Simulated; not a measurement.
**Tc of Cu3Au (Pm-3m) from its phonons**

Wanted: λ, ω_log and Tc of Cu3Au (Pm-3m). The cell shown first is a relaxed one, from steps not shown here.

Program: an electronic-structure code. Level of theory: DFT PBE, scalar-relativistic, plane waves, PAW; PAW set soft_1. Results are calculated unless marked as measured.

Report form: the programs' logs are mostly left out.

## Step 1: The cell after earlier relaxation steps

The structure is cubic, space group Pm-3m (No. 221). The conventional cell has a = 3.783 Å, b = 3.783 Å, c = 3.783 Å, α = 90.00°, β = 90.00°, γ = 90.00°. Nearest to Cu lie 8 Cu at 2.67 Å and 4 Au at 2.67 Å. Nearest to Au lie 12 Cu at 2.67 Å. Farther neighbours are not listed.

As a file:

```cif
data_structure
_symmetry_space_group_name_H-M 'Pm-3m'
_symmetry_Int_Tables_number 221
_cell_length_a 3.7827
_cell_length_b 3.7827
_cell_length_c 3.7827
_cell_angle_alpha 90.000
_cell_angle_beta 90.000
_cell_angle_gamma 90.000
_cell_volume 54.13
loop_
_atom_site_label
_atom_site_type_symbol
_atom_site_symmetry_multiplicity
_atom_site_Wyckoff_symbol
_atom_site_fract_x
_atom_site_fract_y
_atom_site_fract_z
_atom_site_occupancy
Cu1 Cu 3 c 0.00000 0.50000 0.50000 1
Au1 Au 1 a 0.00000 0.00000 0.00000 1
```

## Step 2: Coupling and resistivity: q 3×3×3, k 9×9×9, scattering 12×12×12

The run that gives the couplings also evaluates McMillan's and Allen and Dynes's formulas and, where asked, the Eliashberg equations, over a range of μ*.

Contents of input.yaml:

```yaml
crystal:
  lattice:
    - [3.7827406814, 0.0, 0.0]
    - [0.0, 3.7827406814, 0.0]
    - [0.0, 0.0, 3.7827406814]
  atoms:
    - { symbol: Cu, position: [0.0, 0.5, 0.5] }
    - { symbol: Cu, position: [0.5, 0.0, 0.5] }
    - { symbol: Cu, position: [0.5, 0.5, 0.0] }
    - { symbol: Au, position: [0.0, 0.0, 0.0] }
kpoints:
  mp_grid: { grid: [9, 9, 9] }
hamiltonian:
  xc: pbe
  pseudopotentials: { kind: paw, paw: { folder: soft_1 } }
scf:
  occupations: { method: methfessel_paxton, width: 0.2 }
output:
  eigenvalues: true
phonons:
  method: dfpt
  qmesh: [3, 3, 3]
  temperatures: { t_max: 1000, t_step: 50 }
  qpath:
    path:
      - [[0.0, 0.0, 0.0], [0.0, 0.5, 0.0], [0.5, 0.5, 0.0], [0.0, 0.0, 0.0], [0.5, 0.5, 0.5], [0.0, 0.5, 0.0]]
      - [[0.5, 0.5, 0.5], [0.5, 0.5, 0.0]]
    npoints: 6
  electrical_resistivity:
    mesh: [12, 12, 12]
    temperatures: [20.0, 50.0, 80.0, 100.0, 150.0, 200.0, 273.0, 300.0, 400.0, 500.0, 600.0, 800.0]
  superconductivity: { mesh: [12, 12, 12] }
```

Run with:

```
$ dft run input.yaml --threads 16 --pin off --max-ram 92160MiB --backend cuda --events-out ev --progress --plain --runs-dir out --max-vram 78GiB
```

It took 35 s on 1 × NVIDIA GB200 with 16 threads of Arm Neoverse V2, shared host; peak memory 4.8 GiB.

This step gave:

* volume per atom: 13.53 Å³/atom
* metallic on mesh: yes
* gap on the k-mesh: 0 eV
* zero point energy: 0.1005 eV/cell
* share of imaginary modes in the plain interpolation between solved wavevectors: 0
* highest frequency, solved or plainly interpolated: 216.9 cm⁻¹
* Debye temperature (second moment): 266 K
* resistivity at 300 K: 5.259 μΩ cm
* coupling constant λ: 0.1422
* density of states at the Fermi level: 0.5326 states/eV a spin and cell
* log mean phonon energy ħω_log: 13.3 meV
* transport coupling constant λ_tr: 0.1507, 0.1507, 0.1507 (xx, yy, zz)
* Drude plasma energy: 5.712, 5.712, 5.712 eV (xx, yy, zz)
* resistivity times mean free path: 13.94, 13.94, 13.94 × 10⁻¹⁶ Ω m² (xx, yy, zz)
* second-moment phonon energy ħω₂: 15.59 meV

An empty cell: under 1 mK by a formula, or no transition down to the floor of the Eliashberg search. Transition temperatures:

```tsv
μ*	McMillan Tc (K)	Allen–Dynes Tc (K)
0.08	-	-
0.1	-	-
0.12	-	-
0.13	-	-
0.14	-	-
0.16	-	-
0.2	-	-
```

## Step 3: Electron–phonon run: q 4×4×4, k 8×8×8, scattering 16×16×16

The next rung changes the q mesh, which sets the reach of the force constants and couplings; the k mesh of the density and its response; the scattering mesh, which samples the Fermi surface.

input.yaml, the sections that differ from step 2:

```yaml
kpoints:
  mp_grid: { grid: [8, 8, 8] }
phonons:
  method: dfpt
  qmesh: [4, 4, 4]
  temperatures: { t_max: 1000, t_step: 50 }
  qpath:
    path:
      - [[0.0, 0.0, 0.0], [0.0, 0.5, 0.0], [0.5, 0.5, 0.0], [0.0, 0.0, 0.0], [0.5, 0.5, 0.5], [0.0, 0.5, 0.0]]
      - [[0.5, 0.5, 0.5], [0.5, 0.5, 0.0]]
    npoints: 6
  electrical_resistivity:
    mesh: [16, 16, 16]
    temperatures: [20.0, 50.0, 80.0, 100.0, 150.0, 200.0, 273.0, 300.0, 400.0, 500.0, 600.0, 800.0]
  superconductivity: { mesh: [16, 16, 16] }
# crystal, hamiltonian, scf, output: as in step 2
```

Elapsed: 81 s, on 1 × NVIDIA GB200 with 16 threads; peak memory 12 GiB.

Numbers from this step:

```
zero point energy                    : 0.09938 eV/cell
Debye temperature (second moment)    : 263 K
resistivity at 300 K                 : 4.461 μΩ cm
coupling constant λ                  : 0.1448
density of states at the Fermi level : 0.5477 states/eV a spin and cell
log mean phonon energy ħω_log        : 13.28 meV
transport coupling constant λ_tr     : 0.1515, 0.1515, 0.1515 (xx, yy, zz)
Drude plasma energy                  : 6.242, 6.242, 6.242 eV (xx, yy, zz)
resistivity times mean free path     : 12.25, 12.25, 12.25 × 10⁻¹⁶ Ω m² (xx, yy, zz)
second-moment phonon energy ħω₂      : 15.58 meV
```

An empty cell: under 1 mK by a formula, or no transition down to the floor of the Eliashberg search. Transition temperatures:

```tsv
μ*	McMillan Tc (K)	Allen–Dynes Tc (K)
0.08	-	-
0.1	-	-
0.12	-	-
0.13	-	-
0.14	-	-
0.16	-	-
0.2	-	-
```

## Step 4: Resistivity: q 4×4×4, k 12×12×12, scattering 20×20×20

The next rung changes the k mesh of the density and its response; the scattering mesh, which samples the Fermi surface.

input.yaml: that of step 3 with these lines changed.

```diff
@@ -11,3 +11,3 @@
 kpoints:
-  mp_grid: { grid: [8, 8, 8] }
+  mp_grid: { grid: [12, 12, 12] }
 hamiltonian:
@@ -29,4 +29,4 @@
   electrical_resistivity:
-    mesh: [16, 16, 16]
+    mesh: [20, 20, 20]
     temperatures: [20.0, 50.0, 80.0, 100.0, 150.0, 200.0, 273.0, 300.0, 400.0, 500.0, 600.0, 800.0]
-  superconductivity: { mesh: [16, 16, 16] }
+  superconductivity: { mesh: [20, 20, 20] }
```

It took 1.7 min on 1 × NVIDIA GB200 with 16 threads; peak memory 12 GiB; 12 min of CPU time.

Numbers from this step:

* zero point energy: 0.1004 eV/cell
* highest frequency, solved or plainly interpolated: 216.0 cm⁻¹
* Debye temperature (second moment): 266 K
* resistivity at 300 K: 4.015 μΩ cm
* coupling constant λ: 0.1528
* density of states at the Fermi level: 0.5816 states/eV a spin and cell
* log mean phonon energy ħω_log: 13.24 meV
* transport coupling constant λ_tr: 0.1595, 0.1595, 0.1595 (xx, yy, zz)
* Drude plasma energy: 6.643, 6.643, 6.643 eV (xx, yy, zz)
* resistivity times mean free path: 11.09, 11.09, 11.09 × 10⁻¹⁶ Ω m² (xx, yy, zz)
* second-moment phonon energy ħω₂: 15.55 meV

An empty cell: under 1 mK by a formula, or no transition down to the floor of the Eliashberg search. Transition temperatures:

```tsv
μ*	McMillan Tc (K)	Allen–Dynes Tc (K)
0.08	-	-
0.1	-	-
0.12	-	-
0.13	-	-
0.14	-	-
0.16	-	-
0.2	-	-
```

The Eliashberg function α²F has structure finer than the step of the table below, so its rows give means over 1 meV, whole bins alone (the curve runs from 0.105 to 26.8 meV). Peaks (meV: height): α²F 8.5: 0.0624, 12.5: 0.155, 18.6: 0.0829, 20.0: 0.146, 24.0: 0.111; α²F tr 8.5: 0.0897, 12.5: 0.149, 20.0: 0.165, 24.2: 0.0927.

Eliashberg function α²F against phonon energy; means over each step:

```tsv
phonon energy (meV)	α²F	α²F tr
1	1.3e-4	5.2e-5
2	9.0e-4	4.4e-4
3	0.00183	0.00103
4	0.00300	0.00189
5	0.00479	0.00356
6	0.00739	0.00641
7	0.0118	0.0122
8	0.0296	0.0381
9	0.0544	0.0705
10	0.0383	0.0520
11	0.0517	0.0608
12	0.120	0.123
13	0.100	0.102
14	0.0573	0.0628
15	0.0196	0.0170
16	0.0170	0.0139
17	0.0356	0.0425
18	0.0590	0.0613
19	0.0741	0.0774
20	0.112	0.118
21	0.0665	0.0574
22	0.0174	0.0128
23	0.0627	0.0497
24	0.0992	0.0832
25	0.0448	0.0426
26	0.0157	0.0188
```

The Eliashberg function α²F has structure finer than the step of the table below, so its rows give means over 1 meV, whole bins alone (the curve runs from 0.105 to 26.8 meV). Peaks (meV: height): α²F 8.5: 0.0624, 12.5: 0.155, 18.6: 0.0829, 20.0: 0.146, 24.0: 0.111; Cu 12.5: 0.0811, 18.6: 0.081, 20.0: 0.144, 24.0: 0.0948; Au 8.5: 0.0446, 12.3: 0.0753, 24.2: 0.0165.

Table of Eliashberg function α²F by phonon energy; means over each step:

```tsv
phonon energy (meV)	α²F	Cu	Au
1	1.3e-4	7.6e-5	7.6e-5
2	9.0e-4	4.6e-4	4.8e-4
3	0.00183	8.8e-4	9.4e-4
4	0.00300	0.00142	0.00156
5	0.00479	0.00223	0.00256
6	0.00739	0.00331	0.00406
7	0.0118	0.00498	0.00684
8	0.0296	0.0101	0.0196
9	0.0544	0.0155	0.0389
10	0.0383	0.0194	0.0189
11	0.0517	0.0304	0.0214
12	0.120	0.0620	0.0581
13	0.100	0.0691	0.0313
14	0.0573	0.0478	0.00952
15	0.0196	0.0186	0.00105
16	0.0170	0.0157	0.00132
17	0.0356	0.0339	0.00172
18	0.0590	0.0573	0.00171
19	0.0741	0.0725	0.00164
20	0.112	0.110	0.00241
21	0.0665	0.0633	0.00311
22	0.0174	0.0155	0.00186
23	0.0627	0.0551	0.00760
24	0.0992	0.0844	0.0147
25	0.0448	0.0372	0.00759
26	0.0157	0.0127	0.00299
```

## Step 5: Outcome

| Item | Value |
| --- | --- |
| meshes | q 4×4×4, k 12×12×12, scattering 20×20×20 |
| coupling constant λ | 0.153 |
| log mean phonon energy ħω_log | 13.2 meV |

In words: In the last run (PBE, q 4×4×4, k 12×12×12, scattering 20×20×20), with λ = 0.15 and ħω_log = 13.2 meV, Tc at μ* = 0.13 is under 1 mK by the formulas. In that run Allen and Dynes's formula gives no transition above 0.05 K at μ* = 0.10 or more. By the run's own test λ is not converged in the fine mesh: it moves by 7 % between the two finest, and by up to 29 % in the other runs. The run's transport test calls it not converged in the mesh; ρ(300 K) moves by 56 % in the component that moves most. Over the runs, λ takes the values 0.142, 0.145 and 0.153, in the order shown. No spin–orbit coupling, which matters for Au. μ* is a typed number, phonons are harmonic, and spin fluctuations are left out; with λ this near or under μ*(1 + 0.62 λ), the formulas give Tc only to its order of magnitude, or none.

[Logs are printed without paths, hosts, clocks, repeated set-up lines and the standing remarks that a program may print on its own settings, such as how far it seeks lower states.]

[Hosts, paths, dates, database ids (printed as entryN), source tags and the programs' standing remarks are cut or masked in the printed files.]
